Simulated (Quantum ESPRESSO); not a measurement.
# SiC (F-43m): thermal conductivity from displaced supercells, part 4 of 5

Wanted: κ(T) of SiC with its sensitivity to mesh, solver and scattering.

What experiment has found for this phase:
- thermal conductivity 360 W/m/K near room temperature (given in “Combining the AFLOW GIBBS and Elastic Libraries to efficiently and robustly screen thermo-mechanical properties of solids”, 2017, arXiv:1611.05714)

Quantum ESPRESSO 7.5; DFT LDA, scalar-relativistic, plane waves, GBRV ultrasoft pseudopotentials.

So far. Step 3 (Relaxation): After the last step pw.x solved the final cell once more on a basis chosen for it, which moves the energy without moving the atoms. Step 4 (Ground state at this cell): On a basis chosen for the relaxed cell the pressure is 0.029 GPa, small enough for phonons. The relaxed cell has a = 4.328 Å (conventional setting).

**5. Zone-centre response**

In a polar crystal the Born charges and ε∞ give the long-range dipole term that a finite supercell misses. They are those of this k-mesh and were not tested on a denser one; where the gap is small they converge slowly, and the LO modes with them.

File ph.in:

```
phonons
 &inputph
    prefix='x',
    outdir='./tmp',
    fildyn='x.dyn',
    tr2_ph=1.0d-18,
    epsil=.true.,
 /
0.000000000 0.000000000 0.000000000
```

File scf.in:

```
 &control
    calculation='scf',
    prefix='x',
    outdir='./tmp',
    pseudo_dir='./pseudo',
    tprnfor=.true.,
    tstress=.true.,
 /
 &system
    ibrav=0,
    nat=2,
    ntyp=2,
    ecutwfc=45.0,
    ecutrho=270.0,
    occupations='fixed',
    nbnd=6,
 /
 &electrons
    conv_thr=1.0d-12,
    mixing_beta=0.7,
    electron_maxstep=100,
 /
ATOMIC_SPECIES
 Si     28.0850  Si.upf
 C      12.0110  C.upf
CELL_PARAMETERS angstrom
     0.000000000    2.164000000    2.164000000
     2.164000000    0.000000000    2.164000000
     2.164000000    2.164000000    0.000000000
ATOMIC_POSITIONS crystal
 Si     0.000000000   0.000000000   0.000000000
 C      0.250000000   0.250000000   0.250000000
K_POINTS automatic
 12 12 12 0 0 0
```

Command:

```sh
> OMP_NUM_THREADS=1 mpirun -n 8 ph.x -nk 8 -in ph.in > ph.out
```

What it wrote:

```text
[banner, memory and clock lines left out]
Program PHONON v.7.5

     ./tmp/x.save/

     IMPORTANT: XC functional enforced from input :
     Exchange-correlation= PZ
                           (   1   1   0   0   0   0   0)
     Any further DFT definition will be discarded
     Please, verify this is what you really want

     G-vector sticks info

     Reading collected, re-writing distributed wavefunctions in ./tmp/

     Number and degeneracy of irreps per q-point
       N         xq(1)         xq(2)         xq(3)   N irreps
       1   0.000000000   0.000000000   0.000000000       2
        3   3

     Calculation of q =    0.0000000   0.0000000   0.0000000

     phonons

     bravais-lattice index     =            0
     lattice parameter (alat)  =       5.7832  a.u.
     unit-cell volume          =     136.7724 (a.u.)^3
     number of atoms/cell      =            2
     number of atomic types    =            2
     kinetic-energy cut-off    =      45.0000  Ry
     charge density cut-off    =     270.0000  Ry
     convergence threshold     =      1.0E-18
     beta                      =       0.7000
     number of iterations used =            4
     Exchange-correlation= PZ
                           (   1   1   0   0   0   0   0)

     celldm(1)=    5.78324  celldm(2)=    0.00000  celldm(3)=    0.00000
     celldm(4)=    0.00000  celldm(5)=    0.00000  celldm(6)=    0.00000

     crystal axes: (cart. coord. in units of alat)
               a(1) = (  0.0000  0.7071  0.7071 )
               a(2) = (  0.7071  0.0000  0.7071 )
               a(3) = (  0.7071  0.7071  0.0000 )

     reciprocal axes: (cart. coord. in units 2 pi/alat)
               b(1) = ( -0.7071  0.7071  0.7071 )
               b(2) = (  0.7071 -0.7071  0.7071 )
               b(3) = (  0.7071  0.7071 -0.7071 )

     Atoms inside the unit cell:

     Cartesian axes

     site n.  atom      mass           positions (alat units)
        1  Si     28.0850   tau(    1) = (    0.00000    0.00000    0.00000  )
        2  C      12.0110   tau(    2) = (    0.35355    0.35355    0.35355  )

     Computing dynamical matrix for
                    q = (   0.0000000   0.0000000   0.0000000 )

     25 Sym.Ops. (with q -> -q+G )

     G cutoff =  228.7422  (  10177 G-vectors)     FFT grid: ( 32, 32, 32)
     G cutoff =  152.4948  (   5601 G-vectors)  smooth grid: ( 25, 25, 25)
     number of k points=    72
                       cart. coord. in units 2pi/alat
        k(    1) = (   0.0000000   0.0000000   0.0000000), wk =   0.0011574
        k(    2) = (   0.0589256   0.0589256  -0.0589256), wk =   0.0092593
        k(    3) = (   0.1178511   0.1178511  -0.1178511), wk =   0.0092593
        k(    4) = (   0.1767767   0.1767767  -0.1767767), wk =   0.0092593
        k(    5) = (   0.2357023   0.2357023  -0.2357023), wk =   0.0092593
        k(    6) = (   0.2946278   0.2946278  -0.2946278), wk =   0.0092593
        k(    7) = (  -0.3535534  -0.3535534   0.3535534), wk =   0.0046296
        k(    8) = (   0.1178511   0.0000000  -0.0000000), wk =   0.0069444
        k(    9) = (   0.1767767   0.0589256  -0.0589256), wk =   0.0277778
        k(   10) = (   0.2357023   0.1178511  -0.1178511), wk =   0.0277778
        k(   11) = (   0.2946278   0.1767767  -0.1767767), wk =   0.0277778
        k(   12) = (   0.3535534   0.2357023  -0.2357023), wk =   0.0277778
        k(   13) = (  -0.2946278  -0.4124790   0.4124790), wk =   0.0277778
        k(   14) = (  -0.2357023  -0.3535534   0.3535534), wk =   0.0277778
        k(   15) = (  -0.1767767  -0.2946278   0.2946278), wk =   0.0277778
        k(   16) = (  -0.1178511  -0.2357023   0.2357023), wk =   0.0277778
[...]
k(   65) = (  -0.2357023  -0.4714045   0.7071068), wk =   0.0277778
        k(   66) = (  -0.1767767  -0.4124790   0.6481812), wk =   0.0555556
        k(   67) = (  -0.1178511  -0.3535534   0.5892557), wk =   0.0277778
        k(   68) = (  -0.1178511  -0.4714045   0.7071068), wk =   0.0277778
        k(   69) = (  -0.0589256  -0.4124790   0.6481812), wk =   0.0555556
        k(   70) = (   0.0000000  -0.3535534   0.5892557), wk =   0.0277778
        k(   71) = (  -0.7071068   0.2357023   0.0000000), wk =   0.0138889
        k(   72) = (  -0.7071068   0.3535534   0.0000000), wk =   0.0069444

     PseudoPot. # 1 for Si read from file:
     ./pseudo/Si.upf
     Pseudo is Ultrasoft + core correction, Zval =  4.0
     Using radial grid of  899 points,  6 beta functions with:
                l(1) =   0
                l(2) =   0
                l(3) =   1
                l(4) =   1
                l(5) =   2
                l(6) =   2
     Q(r) pseudized with  8 coefficients,  rinner =    0.900   0.900   0.900
                                                       0.900   0.900

     PseudoPot. # 2 for C  read from file:
     ./pseudo/C.upf
     Pseudo is Ultrasoft + core correction, Zval =  4.0
     Using radial grid of  721 points,  4 beta functions with:
                l(1) =   0
                l(2) =   0
                l(3) =   1
                l(4) =   1
     Q(r) pseudized with  8 coefficients,  rinner =    1.100   1.100   1.100

     Mode symmetry, T_d (-43m)  point group:

     Electric field:
     Dielectric constant
     Born effective charges as d Force / d E

     Atomic displacements:
     There are    2 irreducible representations

     Representation     1      3 modes -  To be done

     Representation     2      3 modes -  To be done

     Alpha used in Ewald sum =   2.8000

     Electric Fields Calculation

      thresh= 1.000E-02 alpha_mix =  0.700 |ddv_scf|^2 =  1.100E-07

      thresh= 3.316E-05 alpha_mix =  0.700 |ddv_scf|^2 =  9.964E-10

      thresh= 3.157E-06 alpha_mix =  0.700 |ddv_scf|^2 =  5.380E-11

      thresh= 7.335E-07 alpha_mix =  0.700 |ddv_scf|^2 =  3.032E-13

      thresh= 5.506E-08 alpha_mix =  0.700 |ddv_scf|^2 =  4.187E-15

      thresh= 6.471E-09 alpha_mix =  0.700 |ddv_scf|^2 =  6.627E-17

      thresh= 8.141E-10 alpha_mix =  0.700 |ddv_scf|^2 =  5.641E-20

     End of electric fields calculation

          Dielectric constant in cartesian axis

          (       6.924406071       0.000000000      -0.000000000 )
          (      -0.000000000       6.924406071       0.000000000 )
          (      -0.000000000       0.000000000       6.924406071 )

          Effective charges (d Force / dE) in cartesian axis without acoustic sum rule applied (asr)

           atom    1  Si    Mean Z*:        2.73021
      Ex  (        2.73021       -0.00000        0.00000 )
      Ey  (       -0.00000        2.73021       -0.00000 )
      Ez  (        0.00000       -0.00000        2.73021 )
           atom    2  C     Mean Z*:       -2.73263
      Ex  (       -2.73263       -0.00000        0.00000 )
      Ey  (       -0.00000       -2.73263        0.00000 )
      Ez  (        0.00000        0.00000       -2.73263 )

          Effective charges Sum: Mean:       -0.00242
             -0.00242       -0.00000        0.00000
             -0.00000       -0.00242        0.00000
              0.00000        0.00000       -0.00242

          Effective charges (d Force / dE) in cartesian axis with asr applied:
           atom    1  Si    Mean Z*:        2.73142
      E*x (        2.73142        0.00000       -0.00000 )
      E*y (        0.00000        2.73142       -0.00000 )
      E*z (       -0.00000       -0.00000        2.73142 )
           atom    2  C     Mean Z*:       -2.73142
      E*x (       -2.73142       -0.00000        0.00000 )
      E*y (       -0.00000       -2.73142        0.00000 )
      E*z (        0.00000        0.00000       -2.73142 )

     Representation #   1 modes #   1   2   3

     Self-consistent Calculation

      thresh= 1.000E-02 alpha_mix =  0.700 |ddv_scf|^2 =  3.255E-07

      thresh= 5.705E-05 alpha_mix =  0.700 |ddv_scf|^2 =  2.546E-09

      thresh= 5.046E-06 alpha_mix =  0.700 |ddv_scf|^2 =  5.432E-12

      thresh= 2.331E-07 alpha_mix =  0.700 |ddv_scf|^2 =  1.049E-13

      thresh= 3.239E-08 alpha_mix =  0.700 |ddv_scf|^2 =  8.244E-16

      thresh= 2.871E-09 alpha_mix =  0.700 |ddv_scf|^2 =  2.029E-18

      thresh= 1.425E-10 alpha_mix =  0.700 |ddv_scf|^2 =  7.300E-20

     End of self-consistent calculation

     Convergence has been achieved

     Representation #   2 modes #   4   5   6

     Self-consistent Calculation

      thresh= 1.000E-02 alpha_mix =  0.700 |ddv_scf|^2 =  1.527E-08

      thresh= 1.236E-05 alpha_mix =  0.700 |ddv_scf|^2 =  1.073E-09

      thresh= 3.275E-06 alpha_mix =  0.700 |ddv_scf|^2 =  1.338E-11

      thresh= 3.658E-07 alpha_mix =  0.700 |ddv_scf|^2 =  9.654E-14

      thresh= 3.107E-08 alpha_mix =  0.700 |ddv_scf|^2 =  2.565E-15

      thresh= 5.065E-09 alpha_mix =  0.700 |ddv_scf|^2 =  1.395E-17

      thresh= 3.735E-10 alpha_mix =  0.700 |ddv_scf|^2 =  2.887E-19

     End of self-consistent calculation

     Convergence has been achieved

     Number of q in the star =    1
     List of q in the star:
          1   0.000000000   0.000000000   0.000000000

          Dielectric constant in cartesian axis

          (       6.924406071       0.000000000      -0.000000000 )
          (      -0.000000000       6.924406071       0.000000000 )
          (      -0.000000000       0.000000000       6.924406071 )

          Effective charges (d Force / dE) in cartesian axis without acoustic sum rule applied (asr)

           atom    1  Si    Mean Z*:        2.73021
      Ex  (        2.73021       -0.00000        0.00000 )
      Ey  (       -0.00000        2.73021       -0.00000 )
      Ez  (        0.00000       -0.00000        2.73021 )
           atom    2  C     Mean Z*:       -2.73263
      Ex  (       -2.73263       -0.00000        0.00000 )
      Ey  (       -0.00000       -2.73263        0.00000 )
      Ez  (        0.00000        0.00000       -2.73263 )

          Effective charges Sum: Mean:       -0.00242
             -0.00242       -0.00000        0.00000
             -0.00000       -0.00242        0.00000
              0.00000        0.00000       -0.00242

          Effective charges (d Force / dE) in cartesian axis with asr applied:
           atom    1  Si    Mean Z*:        2.73142
      E*x (        2.73142        0.00000       -0.00000 )
      E*y (        0.00000        2.73142       -0.00000 )
      E*z (       -0.00000       -0.00000        2.73142 )
           atom    2  C     Mean Z*:       -2.73142
      E*x (       -2.73142       -0.00000        0.00000 )
      E*y (       -0.00000       -2.73142        0.00000 )
      E*z (        0.00000        0.00000       -2.73142 )

     Diagonalizing the dynamical matrix

     q = (    0.000000000   0.000000000   0.000000000 )

 **************************************************************************
     freq (    1) =      -0.190675 [THz] =      -6.360243 [cm-1]
     freq (    2) =      -0.190675 [THz] =      -6.360243 [cm-1]
     freq (    3) =      -0.190675 [THz] =      -6.360243 [cm-1]
     freq (    4) =      23.943417 [THz] =     798.666436 [cm-1]
     freq (    5) =      23.943417 [THz] =     798.666436 [cm-1]
     freq (    6) =      23.943417 [THz] =     798.666436 [cm-1]
 **************************************************************************

     Mode symmetry, T_d (-43m)  point group:

     freq (   1-   3) =         -6.4  [cm-1]   --> T_2  G_15 P_4   I+R
     freq (   4-   6) =        798.7  [cm-1]   --> T_2  G_15 P_4   I+R
```

Wall time 16 s (8 MPI ranks of Arm Neoverse V2, shared host).

This step gave:

```yaml
gamma_frequencies: -6.36, -6.36, -6.36, 798.7, 798.7, 798.7 cm⁻¹ (negative: imaginary)
gamma_symmetry: T_2 G_15 P_4 I+R, T_2 G_15 P_4 I+R, T_2 G_15 P_4 I+R, T_2 G_15 P_4 I+R, T_2 G_15 P_4 I+R, T_2 G_15 P_4 I+R
```

ε∞:

```
6.92 0.00 0.00
0.00 6.92 0.00
0.00 0.00 6.92
```

Born charge (rows field, columns displacement), before the sum rule (e), principal values of the symmetric part by kind of site:

```csv
atom,atoms with these values,low,middle,high,mean
Si1,1,2.73,2.73,2.73,2.73
C2,1,-2.73,-2.73,-2.73,-2.73
```

In full for C2:

```
-2.73  0.00  0.00
 0.00 -2.73  0.00
 0.00  0.00 -2.73
```

The Born charges sum to zero within 0.0024 e; the rest is removed before use. Acoustic frequencies in this log differ from zero by the error of the sum rule, which ph.x does not impose.

(Part 4 of 5 ends here.)

[Logs are printed without paths, hosts, clocks, repeated set-up lines and the standing remarks that a program may print on its own settings, such as how far it seeks lower states.]

[Hosts, paths, dates, database ids (printed as entryN), source tags and the programs' standing remarks are cut or masked in the printed files.]

[A step with changed settings may run another functional than the one named; its input shows which.]

[Of the runs on displaced cells, only some may be shown.]
